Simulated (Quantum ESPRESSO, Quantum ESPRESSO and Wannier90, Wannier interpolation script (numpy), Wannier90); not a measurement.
## Fe: anisotropy of the anomalous Hall effect

Aim: see how the Hall vector of Fe follows the direction of the moments.

Calculated with Quantum ESPRESSO and Wannier90; PBE, plane waves, spinors with spin–orbit coupling; Wannier interpolation.

**What experiment says.** Anomalous Hall conductivity: 1032 S/cm (counted along the magnetisation); bulk iron, as quoted in X. Wang, D. Vanderbilt, J. R. Yates and I. Souza, arXiv:0708.0858 (2007), Table II.

Most raw output is cut from this account.

The database entry behind the starting cell differs from later determinations by our own check (an axis about 0.7 % long against later determinations), so it need not match the best structure at ambient conditions.

## 1. The structure

It takes space group Im-3m (No. 229, cubic). The conventional cell has a = 2.886 Å, b = 2.886 Å, c = 2.886 Å, α = 90.00°, β = 90.00°, γ = 90.00°. Nearest to Fe lie 8 Fe at 2.50 Å.

Coordinates:

```cif
data_structure
_symmetry_space_group_name_H-M 'P 1'
_symmetry_Int_Tables_number 1
_cell_length_a 2.4993
_cell_length_b 2.4993
_cell_length_c 2.4993
_cell_angle_alpha 109.471
_cell_angle_beta 109.471
_cell_angle_gamma 109.471
_cell_volume 12.02
loop_
_atom_site_label
_atom_site_type_symbol
_atom_site_fract_x
_atom_site_fract_y
_atom_site_fract_z
_atom_site_occupancy
Fe1 Fe 0.00000 0.00000 0.00000 1
```

The cell is taken from the Crystallography Open Database. 

## 2. The state with spin–orbit coupling, Quantum ESPRESSO

Without spin–orbit coupling the anomalous Hall conductivity of a collinear magnet vanishes, so the run uses two-component states. It also sets the energy scale for the windows of the Wannier step. With the coupling on, the direction of the moments lowers the symmetry and decides which components may be finite.

Starting order: parallel moments, majority spin along (0.00, 0.00, 1.00).

scf.in reads:

```
&control
  calculation = 'scf', prefix = 'w', outdir = './tmp', pseudo_dir = './pseudo'
/
&system
  ibrav = 0, nat = 1, ntyp = 1
  ecutwfc = 77
  occupations = 'smearing', smearing = 'fd', degauss = 0.003675
  nbnd = 29
  noncolin = .true., lspinorb = .true.
  starting_magnetization(1) = 0.262, angle1(1) = 0.0000, angle2(1) = 0.0000
/
&electrons
  conv_thr = 1e-09, mixing_beta = 0.4, mixing_mode = 'plain', electron_maxstep = 100
/
CELL_PARAMETERS angstrom
 -1.44300000 1.44300000 1.44300000
 1.44300000 -1.44300000 1.44300000
 1.44300000 1.44300000 -1.44300000
ATOMIC_SPECIES
 Fe 1.0 Fe.upf
ATOMIC_POSITIONS crystal
 Fe 0.00000000 0.00000000 0.00000000
K_POINTS automatic
 10 10 10 0 0 0
```

Command:

```
$ OMP_NUM_THREADS=1 mpirun -n 4 pw.x -nk 4 -in scf.in > scf.out
```

Wall time 25 s (4 MPI ranks of Intel Xeon Platinum 8488C (Sapphire Rapids), shared host); 1.7 min of CPU time.

This step gave:

```yaml
fermi_energy: 17.27 eV
magnetization: 0, 0, 2.32 μB
absolute_magnetization: 2.5 μB
```

The run ends ferromagnetic, in the typed pattern.

## 3. Non-self-consistent run

This interface needs every point of a uniform mesh, without symmetry, and many empty states for the outer window.

nscf.in reads:

```
&control
  calculation = 'nscf', prefix = 'w', outdir = './tmp', pseudo_dir = './pseudo', verbosity = 'low'
/
&system
  ibrav = 0, nat = 1, ntyp = 1
  ecutwfc = 77
  occupations = 'smearing', smearing = 'fd', degauss = 0.003675
  nbnd = 46
  noncolin = .true., lspinorb = .true.
  starting_magnetization(1) = 0.262, angle1(1) = 0.0000, angle2(1) = 0.0000
  nosym = .true., noinv = .true.
/
&electrons
  conv_thr = 1e-09, mixing_beta = 0.4, mixing_mode = 'plain', electron_maxstep = 100, diago_full_acc = .true.
/
CELL_PARAMETERS angstrom
 -1.44300000 1.44300000 1.44300000
 1.44300000 -1.44300000 1.44300000
 1.44300000 1.44300000 -1.44300000
ATOMIC_SPECIES
 Fe 1.0 Fe.upf
ATOMIC_POSITIONS crystal
 Fe 0.00000000 0.00000000 0.00000000
K_POINTS crystal
343
 0.0000000000 0.0000000000 0.0000000000 0.00291545
 0.0000000000 0.0000000000 0.1428571429 0.00291545
 0.0000000000 0.0000000000 0.2857142857 0.00291545
 ... (the rest of the uniform mesh)
```

Command:

```
$ OMP_NUM_THREADS=1 mpirun -n 4 pw.x -nk 4 -in nscf.in > nscf.out
```

Run time: 74 s. Hardware: 4 MPI ranks.

## 4. Overlaps, projections and spin matrices

Overlaps between neighbouring points give spreads and the position operator; the spin matrices serve the spin current.

pw2wan.in reads:

```
&inputpp
  outdir = './tmp', prefix = 'w', seedname = 'w'
  write_mmn = .true., write_amn = .true., write_spn = .true., spn_formatted = .true.
/
```

Command:

```
$ OMP_NUM_THREADS=1 mpirun -n 4 pw2wannier90.x -in pw2wan.in > pw2wannier90.out
```

Wall time 30 s (4 MPI ranks).

## 5. Wannier90

The subspace is chosen for smoothness across the zone with the frozen states kept; with no localisation steps the functions are the projections of the trial orbitals on that subspace.

w.win reads:

```
num_wann = 18
num_bands = 38
exclude_bands = 1-8
dis_win_max = 67.33
dis_froz_max = 20.27
dis_num_iter = 100
dis_conv_tol = 1e-7
dis_mix_ratio = 0.8
num_iter = 0
conv_tol = 1e-6
conv_window = 4
num_print_cycles = 50
guiding_centres = true
spinors = true
spn_formatted = true
write_u_matrices = true
begin projections
f=0.000000,0.000000,0.000000:s;p;d
end projections
begin unit_cell_cart
ang
 -1.44300000 1.44300000 1.44300000
 1.44300000 -1.44300000 1.44300000
 1.44300000 1.44300000 -1.44300000
end unit_cell_cart
begin atoms_frac
Fe 0.00000000 0.00000000 0.00000000
end atoms_frac
mp_grid = 7 7 7
begin kpoints
 0.0000000000 0.0000000000 0.0000000000
 0.0000000000 0.0000000000 0.1428571429
 0.0000000000 0.0000000000 0.2857142857
 ... (the rest of the uniform mesh)
end kpoints
```

Command:

```
$ OMP_NUM_THREADS=1 mpirun -n 4 wannier90.x w > wannier90.out
```

This step gave:

```
gauge-invariant spread : 10.09 Å²
diagonal spread        : 6.29e-5 Å²
off-diagonal spread    : 8.292 Å²
total spread           : 18.38 Å²
```

Interpolated by postw90 (geninterp) along a path through the zone, the model misses the run's bands near the Fermi energy by 6.7 meV r.m.s. (53 meV at most).

## 6. Interpolation on dense meshes

Now the model is summed over the zone. Several meshes show the convergence; the finer ones use the symmetry of the state to skip equivalent points.

A script takes Wannier90's subspace and gauge as they are, with no iterations of its own, and reads the exact spin matrices. Pairs of states closer than 0.02 eV are damped in the spin and orbital sums (the key broadening serves the optics alone). Meshes are rounded to multiples of the Wannier mesh, and the results are averaged over the point group, which imposes its zeros and equalities. Vectors are given as (σ_yz, σ_zx, σ_xy). The axis is that of the majority spin, which the programs print as a positive magnetization (up less down electrons); the magnetic moment of electrons points against their spin, so papers that count along it give the other sign.

berry.in reads:

```
seed = w
model = wannier90
reduce_mesh = true
fermi_energy = 17.27073
temperature = 300
threads = 4
electrons = 8
moments = -0.000 -0.000 2.402
meshes = 49 49 49  105 105 105  154 154 154
outer_window = 8.99 67.33
frozen_window = 8.99 20.27
broadening = 0.1
plane = -0.5 -0.5 -0.0  1 0 0  0 1 0
plane_points = 61
node_window = 0.2
node_mesh = 14
```

Command:

```
$ python berry.py berry.in
```

Wall time 2 min (4 threads); peak memory 0.5 GiB.

Counting electrons on the dense mesh moves the Fermi energy by -21 meV from the typed one; the mesh and smearing of the self-consistent run and the miss of the model all enter. All sums of the script use the moved value.

The model follows the run's bands within 1.5 eV of the Fermi energy to 6.7 meV r.m.s. and 53 meV at worst, inside the 50 and 400 meV that were set as limits.

On the meshes from coarse to fine the Hall conductivity along the spin axis at 300 K reads -836, -794 and -795 S/cm. The last step changes it by under 1 %, so at the Fermi energy the sum has settled for this model.

On the meshes from coarse to fine the spin Hall component z:xy at 300 K reads 37, 23 and 24 (hbar/e) S/cm. The value is small, and the last step changes it by about 1.

T = 300 K, mesh [154, 154, 154]. Table of anomalous Hall conductivity, xy by shift of the Fermi energy, zero at the neutral filling:

| shift of the Fermi energy (eV) | anomalous Hall conductivity, xy (S/cm) |
| --- | --- |
| -1.50 | 139 |
| -1.40 | 283 |
| -1.30 | 349 |
| -1.20 | -648 |
| -1.10 | -1041 |
| -1.00 | -1650 |
| -0.90 | -267 |
| -0.80 | 460 |
| -0.65 | 192 |
| -0.55 | 219 |
| -0.45 | -38.2 |
| -0.35 | -281 |
| -0.25 | -378 |
| -0.15 | -548 |
| -0.05 | -793 |
| 0.00 | -795 |
| 0.05 | -719 |
| 0.15 | -664 |
| 0.25 | -487 |
| 0.35 | -440 |
| 0.45 | -401 |
| 0.55 | -375 |
| 0.65 | -368 |
| 0.80 | -360 |
| 0.90 | -355 |
| 1.00 | -339 |
| 1.10 | -338 |
| 1.20 | -339 |
| 1.30 | -366 |
| 1.40 | -387 |
| 1.50 | -399 |

T = 300 K, mesh [154, 154, 154]. The spin Hall conductivity, z:xy by shift of the Fermi energy, zero at the neutral filling:

| shift of the Fermi energy (eV) | spin Hall conductivity, z:xy ((hbar/e) S/cm) |
| --- | --- |
| -1.50 | -208 |
| -1.35 | -159 |
| -1.20 | -174 |
| -1.05 | 223 |
| -0.95 | 819 |
| -0.80 | 203 |
| -0.65 | -129 |
| -0.50 | -24.2 |
| -0.35 | 114 |
| -0.20 | 168 |
| -0.05 | 74.7 |
| 0.00 | 24.2 |
| 0.05 | 19.9 |
| 0.20 | -43 |
| 0.35 | -115 |
| 0.50 | -105 |
| 0.65 | -104 |
| 0.80 | -99.8 |
| 0.95 | -83.8 |
| 1.05 | -69.5 |
| 1.20 | -47.3 |
| 1.35 | -26.9 |
| 1.50 | -1.4 |

## 7. Self-consistent run, Quantum ESPRESSO

The moments are set along another axis, and the chain is run anew.

Starting order: parallel moments, majority spin along (0.58, 0.58, 0.58).

scf.in: that of step 2 with these lines changed.

```diff
@@ -9,3 +9,3 @@
   noncolin = .true., lspinorb = .true.
-  starting_magnetization(1) = 0.262, angle1(1) = 0.0000, angle2(1) = 0.0000
+  starting_magnetization(1) = 0.262, angle1(1) = 54.7356, angle2(1) = 45.0000
 /
```

Command:

```
$ OMP_NUM_THREADS=1 mpirun -n 4 pw.x -nk 4 -in scf.in > scf.out
```

The job ended after 38 s (4 MPI ranks).

This step gave:

```yaml
fermi_energy: 17.27 eV
magnetization: 1.34, 1.34, 1.34 μB
absolute_magnetization: 2.5 μB
```

The run ends ferromagnetic, in the typed pattern.

## 8. Wannier90

Wannier90 is run for this member, with no localisation steps.

w.win is that of step 5.

Command:

```
$ OMP_NUM_THREADS=1 mpirun -n 4 wannier90.x w > wannier90.out
```

This step gave:

```
gauge-invariant spread : 10.09 Å²
diagonal spread        : 4.00e-5 Å²
off-diagonal spread    : 8.292 Å²
total spread           : 18.38 Å²
```

Interpolated by postw90 (geninterp) along a path through the zone, the model misses the run's bands near the Fermi energy by 6.8 meV r.m.s. (53 meV at most).

## 9. Sums over the zone

The same sums are made on Wannier90's model.

berry.in: that of step 6 with these lines changed.

```diff
@@ -3,3 +3,3 @@
 reduce_mesh = true
-fermi_energy = 17.27073
+fermi_energy = 17.27065
 temperature = 300
@@ -7,3 +7,3 @@
 electrons = 8
-moments = -0.000 -0.000 2.402
+moments = 1.387 1.387 1.387
 meshes = 49 49 49  105 105 105  154 154 154
```

Command:

```
$ python berry.py berry.in
```

It took 2.2 min on 4 threads; peak memory 0.5 GiB.

Counting electrons on the dense mesh moves the Fermi energy by -21 meV from the typed one; the mesh and smearing of the self-consistent run and the miss of the model all enter. All sums of the script use the moved value.

The model follows the run's bands within 1.5 eV of the Fermi energy to 6.8 meV r.m.s. and 53 meV at worst, inside the 50 and 400 meV that were set as limits.

On the meshes from coarse to fine the Hall conductivity along the spin axis at 300 K reads -934, -927 and -964 S/cm. The last step changes it by about 4 %.

T = 300 K, mesh [154, 154, 154]. Table of anomalous Hall conductivity, yz = zx = xy by shift of the Fermi energy, zero at the neutral filling:

shift of the Fermi energy (eV), anomalous Hall conductivity, yz = zx = xy (S/cm) and a bar from the least value:
```
    -1.50        100 ########################
    -1.35        278 ##############################
    -1.20       -146 ###############
    -1.05       -116 ################
    -0.95       -350 #######
    -0.80        204 ###########################
    -0.65          1 ####################
    -0.50        121 ########################
    -0.35       -174 ##############
    -0.20       -283 ##########
    -0.05       -552 
     0.00       -557 
     0.05       -464 ###
     0.20       -350 #######
     0.35       -298 #########
     0.50       -251 ###########
     0.65       -231 ############
     0.80       -221 ############
     0.95       -208 #############
     1.05       -199 #############
     1.20       -193 #############
     1.35       -204 #############
     1.50       -236 ############
```

## 10. The runs together

| run | Hall conductivity along the spin axis (S/cm) | miss along the path near the Fermi energy, r.m.s. (eV) | Hall vector (S/cm) |
| --- | --- | --- | --- |
| spin along (0.00, 0.00, 1.00) | -795 | 0.0067 | (0, 0, -795) |
| spin along (0.58, 0.58, 0.58) | -964 | 0.0068 | (-557, -557, -557) |

## 11. Results

```
Hall conductivity along the spin axis, spin along (0.00, 0.00, 1.00) : -795 S/cm
Hall conductivity along the spin axis, spin along (0.58, 0.58, 0.58) : -964 S/cm
```

In words: The part along the spin axis is -795 and -964 S/cm for the axes in turn, a spread of 18 % of the largest, against a last mesh step of up to 37 S/cm. In doubt for spin along (0.00, 0.00, 1.00): the spin Hall value (on the coarsest mesh the averaging over the point group removed a part that isn't small against it). The free energies of the axes agree within 0.05 meV a cell, too close to name an easy axis. Only the intrinsic part is computed; wherever there are carriers, scattering adds side-jump and skew parts of either sign. The typed magnetic state was kept.

Computed beside measured (counted along the magnetisation):

| run | computed (S/cm) | measured | ratio |
| --- | --- | --- | --- |
| spin along (0.00, 0.00, 1.00) | 795 | 1032 | 0.77 |
| spin along (0.58, 0.58, 0.58) | 964 | 1032 | 0.93 |

Verdict: The last run gives 0.93 of the measured value, fair agreement. The cited paper computes 753 S/cm itself. The direction of the moments in the measurement isn't matched here. Measured values hold side-jump and skew-scattering parts, disorder and temperature, and differ between samples; the intrinsic part is sensitive to where the functional puts states near the Fermi energy.

[Logs and program files are shortened in this print: banners, set-up blocks, solver, clock and traceback lines can be left out without a mark of their own.]

[Logs are printed without paths, hosts, clocks, repeated set-up lines and the standing remarks that a program may print on its own settings, such as how far it seeks lower states.]

[Hosts, paths, dates, database ids (printed as entryN), source tags and the programs' standing remarks are cut or masked in the printed files.]

[Where a cell is said to come from a database of computed structures, the database is the Materials Project.]

[Lattice constants of own cells that a recipe calls measured were typed without a cited source.]

[This study's Quantum ESPRESSO runs used version 7.5.]
